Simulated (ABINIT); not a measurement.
An input for ABINIT 10.8.3.22 (patched build) (RbH (Fm-3m)):

```
acell 3*1.0 Angstrom
rprim 
  0.000000000000 3.018500000000 3.018500000000
  3.018500000000 0.000000000000 3.018500000000
  3.018500000000 3.018500000000 0.000000000000
ntypat 2
znucl 37 1
natom 2
typat 1 2
xred 
  0.000000000000 0.000000000000 0.000000000000
  0.500000000000 0.500000000000 0.500000000000
pp_dirpath "pseudos"
pseudos "Rb.upf, H.upf"
ecut 31
ngkpt 4 4 4
nshiftk 1
shiftk 0 0 0
kptopt 1
chksymbreak 0
istwfk *1
occopt 1
irdwfk 1
optdriver 3
nband 154
ecuteps 5
inclvkb 2
awtr 1
symchi 1
gwcalctyp 1
nfreqre 0
nfreqim 8
gwrpacorr 1
indata_prefix "in"
outdata_prefix "out"
tmpdata_prefix "tmp"
```

The database entry behind the starting cell differs from later determinations by our own check (0.1 to 0.3 % short, probably kX units), so it need not match the best structure at ambient conditions.

```sh
abinit run.abi > log
```

How long will it take on 1 MPI rank of Arm Neoverse N1, shared host, and how much memory?

It took 3.4 min; on shared hardware allow 1.7 min to 6.9 min. Peak host memory was 0.64 GiB.

[Paths, hosts, dates, memory and timing lines, banners, echoed tables and standing remarks are left out of the program output.]

[Logs are printed without paths, hosts, clocks, repeated set-up lines and the standing remarks that a program may print on its own settings, such as how far it seeks lower states.]

[Runs of the session that timed out or met a known fault of the program may be left out.]

[Hosts, paths, dates, database ids (printed as entryN), source tags and the programs' standing remarks are cut or masked in the printed files.]

[G0W0 gaps are taken among the corrected bands and points alone; a level outside them can change the order at an edge.]

[Where the unnamed code stands beside ABINIT at settings called matched, ABINIT's density can come from a denser mesh and the files from another edition; pairs whose starting gaps differed by over 0.03 eV were left out, so agreement reads better than it is.]
